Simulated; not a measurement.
# Angle-resolved view of monolayer T-HfS2, strain -1 %

How far below the vacuum do the levels of monolayer T-HfS2, strain -1 % lie, and where along the normal do they sit? Spin–orbit coupling is left out of the bands unless a step names it.

Program: an electronic-structure code. Level of theory: DFT, PBEsol, plane-wave PAW, scalar-relativistic; PAW set soft_1. Results are calculated unless marked as measured.

**1. Starting point**

The cell holds 3 atoms: 2 S and 1 Hf. Its edges and angles: a = 3.603 Å, b = 3.603 Å, c = 17.859 Å, α = 90.0°, β = 90.0°, γ = 120.0°. It derives from HfS2. How the cell was made: sheets cut from a layered crystal; 1 sheet; biaxial strain (%): -1. Regions: L1, 1 atom (1 S); L2, 1 atom (1 Hf); L3, 1 atom (1 S). Vacuum lies along c.

**2. Relaxing the atoms**

Levels and vacuum steps follow bond lengths, so the atoms are relaxed first. A dispersion term is on.

input.yaml

```yaml
crystal:
  lattice:
    - [3.6032675382, 0.0, 0.0]
    - [-1.8016337691, 3.1205212246, 0.0]
    - [0.0, 0.0, 17.8588062143]
  atoms:
    - { symbol: S, position: [0.333333333, 0.666666667, 0.580039119] }
    - { symbol: Hf, position: [0.0, 0.0, 0.5] }
    - { symbol: S, position: [0.666666667, 0.333333333, 0.419960881] }
kpoints:
  mp_grid: { grid: [6, 6, 1] }
scf:
  occupations: { method: fermi_dirac, width: 0.02 }
  n_extra_bands: 8
hamiltonian:
  xc: pbesol
  pseudopotentials: { kind: paw, paw: { folder: soft_1 }, xc_functional: pbe }
  dispersion: d3bj
output:
  forces: true
  write_potential: true
  volumetric_format: []
relax:
  f_tol: 0.03
  max_steps: 45
```

Started as:

```
dft run input.yaml --threads 4 --pin off --max-ram 11264MiB --backend cpu --events-out ev --progress --plain --runs-dir out
```

Numbers of over 12 decimals in the logs are rounded to 6 here.

Log:

```text
scf.n_extra_bands = 8 over 19 filled bands (N_el = 38.0): the run solves 27 bands
Engine: dft, aarch64-unknown-linux-gnu
Pseudopotentials: kind: paw
Pseudopotential: S, paw, valence charge 6, recommended cutoff 420 eV (normal), soft_1/S.paw
Pseudopotential: Hf, paw, valence charge 26, recommended cutoff 420 eV (normal), soft_1/Hf.paw
Functional definition: PBEsol
  exchange = pbesol_x
  correlation = pbesol_c
Crystal: 3 atoms, lattice volume = 200.806 Å³
Basis set: ecut = 420 eV, 3887 PW (Γ), exchange–correlation on 50×50×240 points (8 copies of the dense FFT grid, shifted against one another)
Bands: 27, of which v1, the nominal top of the filled ones, is band 19 counted from 1 (18 counted from 0)
Symmetry: 12 space group operations
Space group: P-3m1 (ITA 164), of the structure as read, at distance tolerance 5.9e-5 Å
k-points: 7 of 36
Non-local potential: S, projectors of the file, l = 0: 2, l = 1: 2, l = 2: 1
Non-local potential: Hf, projectors of the file, l = 0: 3, l = 1: 2, l = 2: 2, l = 3: 3
PAW form: soft (Blöchl's): semilocal exchange-correlation on the pseudo side does not see the compensation charge
PAW frozen core: S, regenerated for the run's functional, and the local potential with it (the file was generated under x = pbe(κ = 0.804, μ = 0.219515), c = pbe(β = 0.066725))
PAW frozen core: Hf, regenerated for the run's functional, and the local potential with it (the file was generated under x = pbe(κ = 0.804, μ = 0.219515), c = pbe(β = 0.066725))
PAW one-centre angular grid: S, 110 points (default); XC on 64 Gauss nodes
PAW one-centre angular grid: Hf, 590 points (default); XC on 64 Gauss nodes
Initial density: superposition of atomic densities (neutral atoms: chi_scale 0, normalization atom)
Initial wavefunctions: pseudopotential atomic-orbital guess
Functional: x = pbesol(κ = 0.804, μ = 0.123457), c = pbesol(β = 0.046)
SCF iter   1: F=—  HF=-17374.692419 eV  |F-HF|=—  |Δ(HF+E_count)|=         —  Δρ=2.92e-2  dr2=2.62e0  ethr=3.10e-3  ⟨swp⟩=9.7  Hψ=1157  notcnv=0
preconditioner: auto → Resta (q_TF=auto, 2.067 Å⁻¹)  ε∞=2.2  [insulator: Δε(μ)=2.039 eV  Ē_g=13.228 eV  σ=0.020 eV  W_gap=1.00  n_scr=28 (ndim 8)  ℏωp=14.4 eV  f_vac=0.648  D(μ)=0.00/eV (n_scr^D=0)  ε∞_Penn≈2.2  vacuum switching on, ρ_ref=1.3e-2 e/Å³]
SCF iter   2: F=—  HF=-17373.930819 eV  |F-HF|=—  |Δ(HF+E_count)|=   7.62e-1  Δρ=1.15e-2  dr2=3.14e-1  ethr=3.10e-3  ⟨swp⟩=4.0  Hψ=467  notcnv=0  defer=19
SCF iter   3: F=—  HF=-17373.871547 eV  |F-HF|=—  |Δ(HF+E_count)|=   5.93e-2  Δρ=5.74e-3  dr2=6.28e-2  ethr=8.25e-4  ⟨swp⟩=3.0  Hψ=330  notcnv=0  defer=19
SCF iter   4: F=—  HF=-17373.861842 eV  |F-HF|=—  |Δ(HF+E_count)|=   9.70e-3  Δρ=2.37e-3  dr2=6.29e-3  ethr=1.65e-4  ⟨swp⟩=2.9  Hψ=334  notcnv=0  defer=19
SCF iter   5: F=—  HF=-17373.862972 eV  |F-HF|=—  |Δ(HF+E_count)|=   1.13e-3  Δρ=2.85e-4  dr2=3.26e-4  ethr=1.66e-5  ⟨swp⟩=2.0  Hψ=325  notcnv=0  defer=19
SCF iter   6: F=—  HF=-17373.862797 eV  |F-HF|=—  |Δ(HF+E_count)|=   1.75e-4  Δρ=1.74e-4  dr2=4.83e-5  ethr=8.57e-7  ⟨swp⟩=2.3  Hψ=305  notcnv=0  defer=19
SCF iter   7: F=-17373.862807 eV  HF=-17373.862812 eV  |F-HF|=4.85e-6  |Δ(HF+E_count)|=   1.52e-5  Δρ=7.28e-5  dr2=7.97e-6  ethr=5.92e-8  ⟨swp⟩=13.6  Hψ=1853  notcnv=0
SCF 1 converged in 7 iterations: F = -17373.862807 eV  dr2 = 7.97e-6
  greatest PAW one-centre occupation: 0.998 electrons in one spin orbital (limit 2), on the Hf atom at site 1 (counted from 0), in its partial waves of l = 0
relax step   1: F+E_penalty+E_count = -17373.86280697 eV  Δ(F+E_penalty+E_count) = +0.000e0 eV  max|allowed force component| = 1.226e-1 eV/Å  Δτ_max = 0.0000 Å  (7 SCF iters, dr2 threshold 2.25e-5 eV, accepted)
Initial density: handed on by an earlier stage of this run
Initial wavefunctions: those handed on with the density
iter 1 solved again at ethr=1.00e-5 eV; its pass at ethr=3.10e-3 eV (dr2=3.80e-3 eV) is discarded
SCF iter   1: F=—  HF=-17373.863628 eV  |F-HF|=—  |Δ(HF+E_count)|=         —  Δρ=7.06e-4  dr2=3.75e-3  ethr=1.00e-5  ⟨swp⟩=2.0  Hψ=663  notcnv=0  defer=22
preconditioner: auto → Resta (q_TF=auto, 2.067 Å⁻¹)  ε∞=2.1  [insulator: Δε(μ)=1.112 eV  Ē_g=13.413 eV  σ=0.020 eV  W_gap=1.00  n_scr=28 (ndim 8)  ℏωp=14.4 eV  f_vac=0.658  D(μ)=0.00/eV (n_scr^D=0)  ε∞_Penn≈2.1  vacuum switching on, ρ_ref=1.3e-2 e/Å³]
SCF iter   2: F=—  HF=-17373.862947 eV  |F-HF|=—  |Δ(HF+E_count)|=   6.81e-4  Δρ=3.29e-4  dr2=4.95e-4  ethr=9.87e-6  ⟨swp⟩=2.4  Hψ=246  notcnv=0  defer=22
SCF iter   3: F=—  HF=-17373.862853 eV  |F-HF|=—  |Δ(HF+E_count)|=   9.38e-5  Δρ=1.40e-4  dr2=4.33e-5  ethr=1.30e-6  ⟨swp⟩=2.0  Hψ=263  notcnv=0  defer=22
SCF iter   4: F=—  HF=-17373.862843 eV  |F-HF|=—  |Δ(HF+E_count)|=   9.93e-6  Δρ=4.88e-5  dr2=4.73e-6  ethr=1.14e-7  ⟨swp⟩=2.0  Hψ=267  notcnv=0  defer=22
SCF iter   5: F=-17373.862842 eV  HF=-17373.862842 eV  |F-HF|=7.20e-8  |Δ(HF+E_count)|=   1.46e-6  Δρ=1.41e-5  dr2=3.52e-7  ethr=2.47e-9  ⟨swp⟩=12.1  Hψ=1760  notcnv=0
SCF 2 converged in 5 iterations: F = -17373.862842 eV  dr2 = 3.52e-7
relax step   2: F+E_penalty+E_count = -17373.86284191 eV  Δ(F+E_penalty+E_count) = -3.494e-5 eV  max|allowed force component| = 1.194e-1 eV/Å  Δτ_max = 0.0197 Å  (5 SCF iters, dr2 threshold 9.39e-7 eV, accepted)
SCF iter   1: F=—  HF=-17373.864220 eV  |F-HF|=—  |Δ(HF+E_count)|=         —  Δρ=3.36e-4  dr2=8.73e-4  ethr=2.49e-5  ⟨swp⟩=3.1  Hψ=415  notcnv=0  defer=22
preconditioner: auto → Resta (q_TF=auto, 2.067 Å⁻¹)  ε∞=2.1  [insulator: Δε(μ)=1.118 eV  Ē_g=13.442 eV  σ=0.020 eV  W_gap=1.00  n_scr=28 (ndim 8)  ℏωp=14.4 eV  f_vac=0.660  D(μ)=0.00/eV (n_scr^D=0)  ε∞_Penn≈2.1  vacuum switching on, ρ_ref=1.3e-2 e/Å³]
SCF iter   2: F=—  HF=-17373.864031 eV  |F-HF|=—  |Δ(HF+E_count)|=   1.90e-4  Δρ=1.56e-4  dr2=1.03e-4  ethr=2.30e-6  ⟨swp⟩=2.0  Hψ=282  notcnv=0  defer=22
SCF iter   3: F=—  HF=-17373.864003 eV  |F-HF|=—  |Δ(HF+E_count)|=   2.77e-5  Δρ=6.46e-5  dr2=9.07e-6  ethr=2.70e-7  ⟨swp⟩=2.6  Hψ=289  notcnv=0  defer=22
SCF iter   4: F=—  HF=-17373.864014 eV  |F-HF|=—  |Δ(HF+E_count)|=   1.13e-5  Δρ=2.32e-5  dr2=9.88e-7  ethr=2.39e-8  ⟨swp⟩=2.1  Hψ=272  notcnv=0  defer=22
SCF iter   5: F=-17373.864014 eV  HF=-17373.864014 eV  |F-HF|=1.24e-8  |Δ(HF+E_count)|=   3.51e-7  Δρ=6.65e-6  dr2=7.21e-8  ethr=2.63e-10  ⟨swp⟩=9.4  Hψ=1516  notcnv=0
SCF 3 converged in 5 iterations: F = -17373.864014 eV  dr2 = 7.21e-8
relax step   3: F+E_penalty+E_count = -17373.86401415 eV  Δ(F+E_penalty+E_count) = -1.172e-3 eV  max|allowed force component| = 1.203e-3 eV/Å  Δτ_max = 0.0099 Å  (5 SCF iters, accepted)
NSCF: frozen V_eff on 7 k-points
the band table was solved once a step of the walk had ended and its energy, with any forces and stress, was formed, with the checks that follow a solve (1480 applications of the Hamiltonian). They found nothing against the state; the energy, forces and stress were not computed again (output.eigenvalues in the input reference)
WARN: The input density's exchange-correlation potential varies sharply where the density is thin. Do not read a vacuum level from v_tot or v_xc, or from such a field of the output density. On a cell that repeats whose density bears no net charge and no dipole along the vacuum's axis use v_es (v_loc + v_h of the components); under efield.dipole_correction with no amplitude use v_es + v_field, which holds any external [...]
SCF converged after 5 iterations
Free energy (F): -17373.864014 eV
Harris-Foulkes:  -17373.864014 eV  (|F-HF|=1.24e-8)
Internal energy: -17373.864014 eV  (E = F + TS)
E sigma→0 (E₀):  -17373.864014 eV
Fermi energy:    -0.876920 eV
--- Per-component energies (eV) ---
  E_band       = -603.050882
  E_kinetic    = 616.930915
  E_local      = -30573.921375  (includes V_loc(G=0)·N_el)
  E_nonlocal   = 137.309627
  E_hartree    = 14858.870380
  E_xc         = -440.007057
  E_vxc        = -418.906372  (∫ρ·V_xc dr)
  E_paw        = -8761.523135  (= ΣΔE_a)
  E_vpaw       = -82.218468  (= ΣTr[D̂ρ^β])
  E_aug_tail   = 0.000092  (compensation charges beyond the density's cutoff)
  E_ewald      = 6787.664925
  E_disp       = -0.563341  (pairwise vdW)
  E_core_change = 1.374955  (= ΣΔE_core)
  E_smearing   = -0.000000  (= −TS)
  E_closure    = -0.000000  (closes the sum)
  Σ components = -17373.864014   (vs F -17373.864014, Δ=0.00e0)
--- Forces (eV/Å), atoms counted from 1 ---
  atom   1  S      0.00000000    -0.00000000     0.00120342
  atom   2  Hf    -0.00000000    -0.00000000     0.00000000
  atom   3  S      0.00000000     0.00000000    -0.00120342
  max |Σ_I F_I| component: 1.85e-17 eV/Å
--- Band table (eV; the first three rows and the last of 7) ---
  k-point 0: bands = [... 15 lower, -4.1679, -2.3890, -1.4356, -1.4356, 0.5219, 0.5219, 1.2851, 3.8930, ... 4 higher]
  k-point 1: bands = [... 15 lower, -4.0115, -3.0231, -2.0595, -1.9637, 0.3880, 1.3397, 1.8326, 3.4437, ... 4 higher]
  k-point 2: bands = [... 15 lower, -4.0794, -3.8857, -2.5228, -2.3710, -0.1300, 2.2731, 2.5158, 4.3059, ... 4 higher]
  k-point 6: bands = [... 15 lower, -5.0264, -3.3825, -3.3825, -3.3011, 1.2764, 2.1568, 2.1568, 4.5126, ... 4 higher]
--- Relaxed structure (3 steps of the walk, 3 accepted, 0 SCFs on fresh bases) ---
  F+E_penalty+E_count = -17373.86401415 eV   max|allowed force component| = 1.203e-3 eV/Å
  atoms:
    - { symbol: S, position: [0.333333, 0.666667, 0.580589] }
    - { symbol: Hf, position: [0, 0, 0.500000] }
    - { symbol: S, position: [0.666667, 0.333333, 0.419411] }
```

It took 1.7 s on 4 threads of Arm Neoverse V2, shared host; peak memory 0.45 GiB.

Relaxation path:

```
step  energy less that of the first step (eV)  largest force component (eV/Å)
   1                                   0.0000                          0.1226
   2                                   0.0000                          0.1194
   3                                  -0.0012                          0.0012
```

The run keeps the 12 symmetry operations that it works with, so distortions that break them were not tested.

The relaxed structure:

```xyz
3
Lattice="3.6033 0.0000 0.0000 -1.8016 3.1205 0.0000 0.0000 0.0000 17.8588" Properties=species:S:1:pos:R:3
S     0.0000    2.0803   10.3686
Hf    0.0000    0.0000    8.9294
S     1.8016    1.0402    7.4902
```

A gap read on the k-mesh alone can miss the band edges.

Numbers from this step:

```
free energy                                                         : -17373.8640 eV
Fermi energy                                                        : -0.8769 eV
symmetry operations                                                 : 12
gap on the k-mesh                                                   : 1.125 eV
ionisation potential, upper face                                    : 6.305 eV
upper vacuum level less the lowest empty level (Kohn–Sham affinity) : 5.180 eV
ionisation potential, lower face                                    : 6.305 eV
```

The relaxation ends 0.4 meV an atom lower, with a largest force component of 0.0012 eV/Å.

**3. Layer-resolved bands, DOS and potential**

The main run: bands along the zone's path, the projected DOS and the planar potential.

input.yaml

```yaml
crystal:
  lattice:
    - [3.6032675381, 0.0, 0.0]
    - [-1.8016337691, 3.1205212247, 0.0]
    - [0.0, 0.0, 17.8588062143]
  atoms:
    - { symbol: S, position: [0.3333333333, 0.6666666667, 0.5805885129] }
    - { symbol: Hf, position: [0.0, 0.0, 0.5] }
    - { symbol: S, position: [0.6666666667, 0.3333333333, 0.4194114871] }
kpoints:
  mp_grid: { grid: [12, 12, 1] }
scf:
  occupations: { method: fermi_dirac, width: 0.02 }
  n_extra_bands: 8
hamiltonian:
  xc: pbesol
  pseudopotentials: { kind: paw, paw: { folder: soft_1 }, xc_functional: pbe }
output:
  forces: true
  write_potential: true
  volumetric_format: []
  dos:
    projected: true
    de: 0.05
    e_range: [-30, 12]
    method: { smearing: { sigma: 0.12, scheme: gaussian } }
  eigenstates:
    kpoints:
      - [0.33333333, 0.33333333, 0.0]
      - [0.31666667, 0.31666667, 0.0]
      - [0.3, 0.3, 0.0]
      - [0.28333333, 0.28333333, 0.0]
      - [0.26666667, 0.26666667, 0.0]
      - [0.25, 0.25, 0.0]
      # [... 40 more points ...]
      - [0.36666667, 0.26666667, 0.0]
      - [0.35, 0.3, 0.0]
    e_range: [-8.0, 6.0]
    unfold:
      supercell_matrix: [[1, 0, 0], [0, 1, 0], [0, 0, 1]]
      layers:
        axis: 3
        edges: [0.195433, 0.439559, 0.466403, 0.533597, 0.560441, 0.804567]
```

Log:

```text
[...]
Crystal: 3 atoms, lattice volume = 200.806 Å³
Basis set: ecut = 420 eV, 3887 PW (Γ), exchange–correlation on 50×50×240 points (8 copies of the dense FFT grid, shifted against one another)
Bands: 27, of which v1, the nominal top of the filled ones, is band 19 counted from 1 (18 counted from 0)
Symmetry: 12 space group operations
[...]
k-points: 19 of 144
[...]
SCF iter   1: F=—  HF=-17374.135652 eV  |F-HF|=—  |Δ(HF+E_count)|=         —  Δρ=2.91e-2  dr2=2.62e0  ethr=3.10e-3  ⟨swp⟩=9.7  Hψ=3135  notcnv=0
[...]
SCF iter   9: F=-17373.313877 eV  HF=-17373.313877 eV  |F-HF|=1.73e-8  |Δ(HF+E_count)|=   1.28e-7  Δρ=3.88e-6  dr2=2.48e-8  ethr=2.63e-10  ⟨swp⟩=19.8  Hψ=4886  notcnv=0
SCF 1 converged in 9 iterations: F = -17373.313877 eV  dr2 = 2.48e-8
[...]
NSCF: frozen V_eff on 48 k-points
SCF converged after 9 iterations
Free energy (F): -17373.313877 eV
[...]
Internal energy: -17373.313877 eV  (E = F + TS)
E sigma→0 (E₀):  -17373.313877 eV
Fermi energy:    -0.880507 eV
[...]
--- Forces (eV/Å), atoms counted from 1 ---
  atom   1  S      0.00000000     0.00000000     0.04624707
  atom   2  Hf     0.00000000     0.00000000     0.00000000
  atom   3  S     -0.00000000    -0.00000000    -0.04624707
  max |Σ_I F_I| component: 1.85e-17 eV/Å
--- Band table (eV; the first three rows and the last of 19) ---
  k-point 0: bands = [... 15 lower, -4.1699, -2.3932, -1.4413, -1.4413, 0.5259, 0.5259, 1.2893, 3.8914, ... 4 higher]
  k-point 1: bands = [... 15 lower, -4.1246, -2.2133, -1.9830, -1.6596, 0.5575, 0.7974, 1.4573, 3.8148, ... 4 higher]
  k-point 2: bands = [... 15 lower, -4.0138, -3.0265, -2.0636, -1.9682, 0.3911, 1.3424, 1.8357, 3.4443, ... 4 higher]
  k-point 18: bands = [... 15 lower, -5.0290, -3.3853, -3.3853, -3.3052, 1.2812, 2.1589, 2.1589, 4.5147, ... 4 higher]
```

The job ended after 4 s (4 threads; peak memory 0.51 GiB; 15 s of CPU time).

Numbers from this step:

| Property | Result |
| --- | --- |
| free energy | -17373.3139 eV |
| Fermi energy | -0.8805 eV |
| gap on the k-mesh | 1.133 eV |
| zero of energy | valence-band maximum |
| share of occupied states in no projected shell | 0.0049 of the occupied states in the window |
| ionisation potential, upper face | 6.311 eV |
| upper vacuum level less the lowest empty level (Kohn–Sham affinity) | 5.177 eV |
| ionisation potential, lower face | 6.311 eV |

A(k,E), total over k along the path and E. Zero: valence-band maximum.

Ten even steps from '0' (0.02 eV⁻¹) to '9' (3.32 eV⁻¹), each cell a mean:
```
001234466443334433310000000000
001123211000000111001233321000
443322331000000001366655567644
544210013310001345521000001245
444554432234444441000000000134
001123456776666410000000002310
000000000112322233321100132000
000000000000000000123333200000
000000000001110000000000000000
000000011137774211000000000000
000013335784348776542111000000
112331233412221322356777743211
985234433100000131111122245689
346885443222222236656777778643
124434443466666532443344432421
875456775210001246543322233468
444442112333333332232000001244
000000000001110000002322233210
000000000000000000000012210000
000000000000000000000000000000
000000000000000000000000000000
000000000000000000000000000000
```
Columns: k along the path (Å⁻¹) from 0 to 2.75; rows upwards: E (eV) from -7.14 to 5.28.

A(k,E), top over k along the path and E. Zero: valence-band maximum.

Ten even steps from '0' (0.00 eV⁻¹) to '9' (1.05 eV⁻¹), each cell a mean:
```
001122344433333322200000000000
000001100000000010000000000000
110000111000000001222100011111
222100001210001223200000000012
112232211123332210000000000011
000012233332222100000000001100
000000000001110112110000121000
000000000000000000011222100000
000000000001110000000000000000
000000011138884211000000000000
000013435784248776542111000000
113431233411221322357777743211
985234433100000131011122245689
346775432211111235545666677643
124433432344444322343344432421
764345654210000134433322233467
444432112232223321232000000244
000000000000000000002321223200
000000000000000000000012110000
000000000000000000000000000000
000000000000000000000000000000
000000000000000000000000000000
```
Columns: k along the path (Å⁻¹) from 0 to 2.75; rows upwards: E (eV) from -7.14 to 5.28.

A(k,E), middle over k along the path and E. Zero: valence-band maximum.

Ten even steps from '_' (0.00 eV⁻¹) to '@' (1.59 eV⁻¹), each cell a mean:
```
____..::::::--====--::......::::::::::______________________
____..::----::__________________..______..--==++==::....____
==++++==--::----..________________..--**%%%%%%##%%@@@@%%++==
++++==::..____..::::..________..--++++--..________....--==++
============--::....::::::::::--==..__________________..--==
__......::--==++****##********--..__________________..::..__
____________________..::--::..::::::::....______..::..______
______________________________________..::::::::..__________
____________________________________________________________
______________________..__..________________________________
________________..::::..__....::........____________________
______..______....__________________....::::::::::....______
==--::............________________________________..::::--==
....::----::....................::::::::--------------::....
____......::::....--==========--......::..................__
--::::::::--====--..__________..--==--......______......::--
............____..::::::::::::::::....::..______________....
________________________________________......__........____
______________________________________________..____________
____________________________________________________________
____________________________________________________________
____________________________________________________________
```
Columns: k along the path (Å⁻¹) from 0 to 2.75; rows upwards: E (eV) from -7.14 to 5.28.

(Continued in part 2 of 3.)

[Logs are printed without paths, hosts, clocks, repeated set-up lines and the standing remarks that a program may print on its own settings, such as how far it seeks lower states.]

[Hosts, paths, dates, database ids (printed as entryN), source tags and the programs' standing remarks are cut or masked in the printed files.]

[Maps of the electrostatic potential energy from the program leave out the sawtooth potential of an applied field or a dipole correction, so their vacuum need not be flat; work functions include it.]
